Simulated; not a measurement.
# The GaAs/GaP superlattice along [001]: levels across the interface, part 3 of 3

Wanted: how the levels line up in the GaAs/GaP superlattice along [001].

DFT, LDA, plane-wave PAW, scalar-relativistic; PAW set soft_1.

So far: Starting point; Relaxation; Layer-resolved bands, DOS and potential.

**3. Layer-resolved bands, DOS and potential (continued)**

Shapes are the site's partial DOS without matrix elements, which overweights lines from ligand s bands. The intensity by emission energy less the core level's binding energy, zero at the valence-band maximum; read off at these points; 7 of 15 lines; values in % of the unpolarised maximum:

```tsv
emission energy less the core level's binding energy (eV)	Ga K-beta valence	Ga K-beta valence, E along x	Ga K-beta valence, E along y	Ga K-beta valence, E along z	Ga L3-N1	As K-beta valence	As K-beta valence, E along x
-16.0	4.30	4.40	4.40	4.10	1.86	2.37	2.39
-15.0	6.23	6.38	6.38	5.93	3.02	3.10	3.11
-14.0	8.94	9.16	9.16	8.50	5.06	3.48	3.49
-13.0	15.5	15.9	15.9	14.7	12.9	4.20	4.23
-12.0	28.3	29.1	29.1	26.8	27.5	5.59	5.61
-11.0	40.8	42.2	42.2	38.2	33.3	6.99	7.01
-10.7	41.8	43.2	43.2	39.0	31.1	7.35	7.38
-10.0	36.4	37.5	37.5	34.1	20.2	8.34	8.38
-9.0	22.4	22.9	22.9	21.3	12.2	11.5	11.6
-8.0	18.3	18.7	18.7	17.5	21.3	19.4	19.7
-7.0	24.1	24.5	24.5	23.2	79.2	35.1	35.5
-6.0	30.9	31.4	31.4	29.8	78.7	44.6	45.0
-5.0	41.4	42.1	42.1	39.9	38.7	48.8	49.1
-4.0	71.7	72.8	72.8	69.4	25.2	67.8	68.0
-3.0	97.5	98.8	98.8	94.8	20.9	92.1	92.1
-2.7	99.9	101	101	97.7	18.9	96.9	96.8
-2.6	100.0	101	101	98.0	18.2	98.0	97.9
-2.0	93.1	93.3	93.3	92.6	13.6	99.2	98.7
-1.0	60.3	59.7	59.7	61.6	6.44	76.9	76.1
0.0	28.5	28.2	28.2	29.2	2.68	41.7	41.0
1.0	14.0	13.9	13.9	14.2	1.59	20.6	20.3
```

Recipe: projected DOS times atomic cross section and asymmetry factor (linear light, 0° from the polarisation), occupied states only, Fermi edge at 20 K, a Lorentzian width of 0.2 eV growing by 0.05 eV per eV of binding energy, and a resolution of 0.2 eV. Curves are cut 10 eV under the photon energy, above any shell that the free atom's threshold puts out of reach, or at the lower edge of the window: 11.2 eV at 21.2 eV, 16.9 eV at 100 eV, 16.9 eV at 1486.7 eV, 16.9 eV at 8047.8 eV and 16.9 eV at 9251.7 eV. Matrix elements of the solid and inelastic losses aren't modelled, nor non-dipole terms, which matter above 3 keV.

How the area divides among the shells (%):

```tsv
shell	21.2 eV	100 eV	1486.7 eV	8047.8 eV	9251.7 eV
Ga 4s	0.2	1.0	4.9	28.0	29.9
Ga 4p	17.0	0.2	2.6	3.7	3.4
Ga 3d	0.0	92.1	75.9	16.0	12.8
As 4s	0.1	1.0	5.1	30.7	32.9
As 4p	63.0	0.4	6.2	9.9	9.3
P 3s	1.2	1.6	3.9	11.1	11.2
P 3p	18.6	3.7	1.5	0.6	0.5
```

Regions along c: GaAs middle from 2.9 to 6.8 Å, GaP middle from 13.7 to 17.5 Å.

States with weight above 0.08 nearest the zero at M of the zone, within the window kept, -7.2 to 3.5 eV (levels that the program groups as degenerate share a row):

```tsv
E (eV)	weight, total	weight, GaAs middle	weight, GaP middle
-2.75	2.00	0.41	0.32
-2.72	1.00	0.18	0.15
-2.72	1.00	0.21	0.19
1.37	2.00	0.39	0.33
1.63	1.00	0.16	0.15
1.63	1.00	0.22	0.20
2.60	2.00	0.29	0.21
2.62	2.00	0.41	0.56
2.85	1.00	0.12	0.13
2.85	1.00	0.06	0.06
```

States with weight above 0.08 nearest the zero at Γ of the zone, within the window kept, -7.2 to 3.5 eV (levels that the program groups as degenerate share a row):

```tsv
E (eV)	weight, total	weight, GaAs middle	weight, GaP middle
-1.01	2.00	0.35	0.70
-0.92	2.00	0.27	0.12
-0.22	2.00	0.58	0.17
0.00	1.00	0.18	0.18
0.70	1.00	0.08	0.36
0.74	1.00	0.13	0.26
0.77	1.00	0.01	0.38
1.04	1.00	0.15	0.10
1.21	1.00	0.15	0.04
1.49	1.00	0.28	0.17
```

The largest force component on a free atom is 0.028 eV/Å, so the atoms are at rest for these settings too.

**4. An end member: GaAs**

System of this step: GaAs. Symmetry: F-43m, No. 216, cubic system. Conventional cell: a = 5.654 Å, b = 5.654 Å, c = 5.654 Å, α = 90.00°, β = 90.00°, γ = 90.00°. Ga has 4 As at 2.45 Å nearest. Nearest to As lie 4 Ga at 2.45 Å. Farther neighbours are not listed.

The pure end member fixes one end of the scale.

Contents of input.yaml:

```yaml
crystal:
  lattice:
    - [3.9977696088, 0.0, 0.0]
    - [0.0, 3.9977696088, 0.0]
    - [0.0, 0.0, 5.6537]
  atoms:
    - { symbol: Ga, position: [0.0, 0.0, 0.0] }
    - { symbol: As, position: [0.5, 0.0, 0.25] }
    - { symbol: Ga, position: [0.5, 0.5, 0.5] }
    - { symbol: As, position: [0.0, 0.5, 0.75] }
kpoints:
  mp_grid: { grid: [8, 8, 6] }
scf:
  occupations: { method: fermi_dirac, width: 0.02 }
  n_extra_bands: 8
hamiltonian:
  xc: lda
  pseudopotentials: { kind: paw, paw: { folder: soft_1 }, xc_functional: pbe }
output:
  forces: true
  stress: true
  write_potential: true
  volumetric_format: []
  dos:
    projected: true
    de: 0.05
    e_range: [-30, 12]
    nscf_kmesh: { grid: [12, 12, 8] }
```

Run with:

```sh
> dft run input.yaml --threads 4 --pin off --max-ram 11264MiB --backend cpu --events-out ev --progress --plain --runs-dir out
```

Numbers of over 12 decimals in the logs are rounded to 6 here.

Log:

```text
[...]
Crystal: 4 atoms, lattice volume = 90.358 Å³
Basis set: ecut = 420 eV, 1787 PW (Γ)
Bands: 36, of which v1, the nominal top of the filled ones, is band 28 counted from 1 (27 counted from 0)
Symmetry: 16 space group operations
[...]
k-points: 60 of 384 (time reversal used)
[...]
SCF iter   1: F=—  HF=-16962.897263 eV  |F-HF|=—  |Δ(HF+E_count)|=         —  Δρ=4.16e-2  dr2=9.71e-1  ethr=3.10e-3  ⟨swp⟩=6.0  Hψ=8112  notcnv=0
[...]
SCF iter   8: F=-16962.596246 eV  HF=-16962.596246 eV  |F-HF|=6.00e-8  |Δ(HF+E_count)|=   6.47e-8  Δρ=4.64e-6  dr2=1.77e-8  ethr=1.79e-10  ⟨swp⟩=13.2  Hψ=14994  notcnv=0
SCF 1 converged in 8 iterations: F = -16962.596246 eV  dr2 = 1.77e-8
[...]
SCF converged after 8 iterations
Free energy (F): -16962.596246 eV
[...]
Internal energy: -16962.596243 eV  (E = F + TS)
E sigma→0 (E₀):  -16962.596245 eV
Entropy (-TS):   -0.000002 eV (-0.001 meV/atom)
Fermi energy:    7.766251 eV
[...]
--- Stress (GPa, compression-positive) ---
       -1.869574       0.000000      -0.000000
        0.000000      -1.869574      -0.000000
       -0.000000      -0.000000      -1.930797
  P = ⅓ Tr σ = -1.8900 GPa (-18.900 kbar)
--- Band table (eV; the first three rows and the last of 60) ---
  k-point 0: bands = [... 24 lower, 4.9271, 7.6104, 7.6110, 7.6110, 7.8986, 8.9627, 9.1707, 11.2994, ... 4 higher]
  k-point 1: bands = [... 24 lower, 5.0420, 6.2594, 7.2764, 7.2764, 8.9196, 9.2193, 9.5021, 10.9258, ... 4 higher]
  k-point 2: bands = [... 24 lower, 5.3795, 5.3795, 6.5943, 6.5943, 9.0842, 10.0408, 10.1474, 10.5878, ... 4 higher]
  k-point 59: bands = [... 24 lower, 4.0564, 4.0564, 4.2462, 4.2462, 12.1469, 12.1469, 12.2481, 12.2481, ... 4 higher]
```

Elapsed: 11 s, on 4 threads of Arm Neoverse V2, shared host; peak memory 0.52 GiB.

Numbers from this step:

```
free energy                                    : -16962.5962 eV
Fermi energy                                   : 7.766 eV
symmetry operations                            : 16
pressure                                       : -1.890 GPa
gap on the k-mesh                              : 0.2877 eV
share of occupied states in no projected shell : 0.0018 of the occupied states in the window
```

Maxima picked by a test of local sharpness, so broad peaks and shoulders can be missing; peaks within 0.45 eV of a curve's cut are left out. Valence peaks, by row:

```tsv
photon energy (eV)	binding energy (eV)	height (% of the maximum within 13 eV)	main shell	its share (%)
21.2	10.69	7.307	Ga 4p	69.16
21.2	6.443	48.22	As 4p	94.58
21.2	2.243	100	As 4p	87.98
40.8	14.84	835.1	Ga 3d	99.25
40.8	10.79	86.23	As 4s	63.95
40.8	6.443	89.91	As 4p	46.02
40.8	2.293	100	As 4p	79.57
100	14.84	1482	Ga 3d	99.89
100	10.99	50.75	Ga 3d	58.66
100	6.443	21.21	Ga 4s	49.65
100	2.443	12.1	As 4p	43.75
1487	14.84	862.2	Ga 3d	99.2
1487	10.79	100	As 4s	69.8
1487	6.443	78	Ga 4s	47.1
1487	2.293	74.93	As 4p	73.52
9252	14.89	35.9	Ga 3d	78.63
9252	10.74	100	As 4s	89.21
9252	6.443	62.41	Ga 4s	70.65
9252	2.493	28.03	As 4p	55.99
```

From the valence-band maximum. Table of planar mean, electrostatic potential by z:

z (Å), planar mean, electrostatic potential (eV) and a bar from the least value:
```
     0.00       2.43 ##############################
     0.14       2.13 ############################
     0.42       0.16 ###############
     0.57      -1.15 ######
     0.71      -2.02 
     0.99      -1.51 ####
     1.13      -0.79 #########
     1.27      -0.23 ############
     1.55      -0.23 ############
     1.70      -0.79 #########
     1.84      -1.51 ####
     2.12      -2.02 
     2.26      -1.15 ######
     2.40       0.16 ###############
     2.69       2.13 ############################
     2.83       2.43 ##############################
     3.11       1.34 #######################
     3.25       0.16 ###############
     3.39      -1.15 ######
     3.67      -2.08 
     3.82      -1.51 ####
     3.96      -0.79 #########
     4.24       0.00 ##############
     4.38      -0.23 ############
     4.52      -0.79 #########
     4.81      -2.08 
     4.95      -2.02 
     5.09      -1.15 ######
     5.37       1.34 #######################
     5.51       2.13 ############################
```

Recipe: projected DOS times atomic cross section and asymmetry factor (linear light, 0° from the polarisation), occupied states only, Fermi edge at 300 K, a Lorentzian width of 0.2 eV growing by 0.05 eV per eV of binding energy, and a resolution of 0.3 eV. Curves are cut 10 eV under the photon energy, above any shell that the free atom's threshold puts out of reach, or at the lower edge of the window: 11.2 eV at 21.2 eV, 16.5 eV at 40.8 eV, 16.5 eV at 100 eV, 16.5 eV at 1486.7 eV and 16.5 eV at 9251.7 eV. Matrix elements of the solid and inelastic losses aren't modelled, nor non-dipole terms, which matter above 3 keV.

Share of each shell in the spectrum's area (%), by photon energy:

```tsv
shell	21.2 eV	40.8 eV	100 eV	1486.7 eV	9251.7 eV
Ga 4s	0.2	4.7	1.0	4.7	23.3
Ga 4p	11.9	2.7	0.2	2.4	2.5
Ga 3d	0.0	68.5	95.8	71.6	9.7
As 4s	0.1	7.5	2.0	9.7	50.5
As 4p	87.9	16.5	0.9	11.6	14.0
```

Cross sections used, in Mb an electron:

```tsv
shell	21.2 eV	40.8 eV	100 eV	1486.7 eV	9251.7 eV
Ga 4s	0.0091	0.067	0.038	5.8e-4	1.2e-5
Ga 4p	0.35	0.035	0.0097	2.1e-4	1.3e-6
Ga 3d	-	0.40	0.81	0.0015	1.2e-6
As 4s	0.0061	0.082	0.057	9.1e-4	2.0e-5
As 4p	1.3	0.10	0.021	5.2e-4	3.5e-6
```

**5. An end member: GaP**

System of this step: GaP. It takes space group I-4m2 (No. 119, tetragonal). Conventional cell: a = 3.998 Å, b = 3.998 Å, c = 5.227 Å, α = 90.00°, β = 90.00°, γ = 90.00°. Ga has 4 P at 2.39 Å nearest. P has 4 Ga at 2.39 Å nearest. Farther neighbours are not listed.

The pure end member fixes one end of the scale.

input.yaml, the sections that differ from step 4:

```yaml
crystal:
  lattice:
    - [3.9977696088, 0.0, 0.0]
    - [0.0, 3.9977696088, 0.0]
    - [0.0, 0.0, 5.22698]
  atoms:
    - { symbol: Ga, position: [0.0, 0.0, 0.0] }
    - { symbol: P, position: [0.5, 0.0, 0.25] }
    - { symbol: Ga, position: [0.5, 0.5, 0.5] }
    - { symbol: P, position: [0.0, 0.5, 0.75] }
output:
  forces: true
  stress: true
  write_potential: true
  volumetric_format: []
  dos:
    projected: true
    de: 0.05
    e_range: [-30, 12]
    nscf_kmesh: { grid: [12, 12, 10] }
# kpoints, scf, hamiltonian: as in step 4
```

Log:

```text
[...]
Crystal: 4 atoms, lattice volume = 83.538 Å³
Basis set: ecut = 420 eV, 1609 PW (Γ)
Bands: 26, of which v1, the nominal top of the filled ones, is band 18 counted from 1 (17 counted from 0)
Symmetry: 16 space group operations
[...]
k-points: 60 of 384 (time reversal used)
[...]
SCF iter   1: F=—  HF=-8867.731960 eV  |F-HF|=—  |Δ(HF+E_count)|=         —  Δρ=4.22e-2  dr2=1.22e0  ethr=3.10e-3  ⟨swp⟩=7.2  Hψ=8404  notcnv=0
[...]
SCF iter   8: F=-8867.383655 eV  HF=-8867.383655 eV  |F-HF|=9.30e-10  |Δ(HF+E_count)|=   2.44e-7  Δρ=2.33e-6  dr2=5.44e-9  ethr=2.78e-10  ⟨swp⟩=15.8  Hψ=11564  notcnv=0
SCF 1 converged in 8 iterations: F = -8867.383655 eV  dr2 = 5.44e-9
[...]
SCF converged after 8 iterations
Free energy (F): -8867.383655 eV
[...]
Internal energy: -8867.383655 eV  (E = F + TS)
E sigma→0 (E₀):  -8867.383655 eV
Fermi energy:    7.078841 eV
[...]
--- Stress (GPa, compression-positive) ---
       -6.840483       0.000000      -0.000000
        0.000000      -6.840483       0.000000
        0.000000      -0.000000      -1.608318
  P = ⅓ Tr σ = -5.0964 GPa (-50.964 kbar)
--- Band table (eV; the first three rows and the last of 60) ---
  k-point 0: bands = [... 14 lower, 3.5105, 6.3113, 6.3113, 6.6930, 7.6690, 7.6874, 7.7512, 10.1553, ... 4 higher]
  k-point 1: bands = [... 14 lower, 3.6347, 5.6720, 5.9805, 5.9805, 7.4785, 8.2484, 8.6858, 9.8074, ... 4 higher]
  k-point 2: bands = [... 14 lower, 3.9980, 4.3050, 5.2831, 5.2831, 7.6314, 8.7612, 9.1398, 10.0284, ... 4 higher]
  k-point 59: bands = [... 14 lower, 2.9726, 2.9726, 3.1068, 3.1068, 11.5017, 11.5017, 11.5663, 11.5663, ... 4 higher]
```

Run time: 8.8 s. Hardware: 4 threads; peak memory 0.45 GiB; 34 s of CPU time.

This step gave:

| Item | Value |
| --- | --- |
| free energy | -8867.3837 eV |
| Fermi energy | 7.079 eV |
| pressure | -5.096 GPa |
| gap on the k-mesh | 0.7855 eV |
| share of occupied states in no projected shell | 0.0022 of the occupied states in the window |

From the valence-band maximum. The planar mean, electrostatic potential by z:

```tsv
z (Å)	planar mean, electrostatic potential (eV)
0.00	2.42
0.15	2.08
0.29	1.18
0.44	-0.0813
0.58	-1.52
0.73	-2.87
0.87	-3.77
1.02	-4.24
1.16	-4.54
1.31	-4.66
1.45	-4.54
1.60	-4.24
1.74	-3.77
1.89	-2.87
2.03	-1.52
2.18	-0.0813
2.32	1.18
2.47	2.08
2.61	2.42
2.76	2.08
2.90	1.18
3.05	-0.0813
3.19	-1.52
3.34	-2.87
3.48	-3.77
3.63	-4.24
3.77	-4.54
3.92	-4.66
4.07	-4.54
4.21	-4.24
4.36	-3.77
4.50	-2.87
4.65	-1.52
4.79	-0.0813
4.94	1.18
5.08	2.08
```

The spectra weight each projected shell by its atomic cross section (Dirac–Hartree–Slater) and angular factor, for unpolarised light with the analyser at 90° from the beam. Broadening, on top of any smearing of the DOS itself: a Gaussian of 0.1 eV and a Lorentzian of 0.2 eV plus 0.08 times the binding energy (full widths), Fermi edge at 300 K. Curves are cut 10 eV under the photon energy, above any shell that the free atom's threshold puts out of reach, or at the lower edge of the window: 11.2 eV at 21.2 eV, 16.5 eV at 40.8 eV, 16.5 eV at 400 eV, 16.5 eV at 1486.7 eV and 16.5 eV at 9251.7 eV. Dipole terms alone, which is rough above 3 keV; no background, satellites or final-state effects.

How the area divides among the shells (%):

```tsv
shell	21.2 eV	40.8 eV	400 eV	1486.7 eV	9251.7 eV
Ga 4s	0.4	2.2	0.8	4.3	38.0
Ga 4p	29.5	1.6	0.6	2.5	5.5
Ga 3d	0.0	75.2	93.9	83.0	25.6
P 3s	4.0	8.7	1.9	6.8	28.6
P 3p	66.1	12.3	2.8	3.4	2.2
```

Cross sections used, in Mb an electron:

```tsv
shell	21.2 eV	40.8 eV	400 eV	1486.7 eV	9251.7 eV
Ga 4s	0.0091	0.067	0.0054	5.8e-4	1.2e-5
Ga 4p	0.35	0.035	0.0027	2.1e-4	1.3e-6
Ga 3d	-	0.40	0.083	0.0015	1.2e-6
P 3s	0.075	0.21	0.010	7.5e-4	7.2e-6
P 3p	0.40	0.15	0.0063	1.6e-4	2.9e-7
```

**6. Summary of results**

**Reading.** No offset is given: the bulk runs kept a spacing along [001] that differs by 2.0 % from that of the relaxed layers, so they aren't the layers' strain state. A full set of core levels wasn't obtained in this session. At 21.2 eV the valence spectrum has its highest listed peaks within 10.8 eV at 2.3 eV (As 4p) and 6.6 eV (As 4p). At 1486.7 eV the valence spectrum has its highest listed peaks within 13 eV at 2.6 eV (mixed, As 4p leading), 6.6 eV (Ga 4s) and 10.8 eV (mixed, As 4s leading), and the deeper Ga 3d line at 15.0 eV is higher still (without the spin–orbit splitting that a measurement shows). The shell named is the one with most of the intensity, cross sections included, not always the one with most states there. In the main run, from 1486.7 eV towards hard X-rays the As 4s share grows by 28 points, as its cross section falls more slowly with photon energy than those of the shells it gains on. Semilocal functionals put filled localised shells such as Ga 3d too near the top of the filled states.

[Logs are printed without paths, hosts, clocks, repeated set-up lines and the standing remarks that a program may print on its own settings, such as how far it seeks lower states.]

[Hosts, paths, dates, database ids (printed as entryN), source tags and the programs' standing remarks are cut or masked in the printed files.]

[Maps of the electrostatic potential energy from the program leave out the sawtooth potential of an applied field or a dipole correction, so their vacuum need not be flat; work functions include it.]
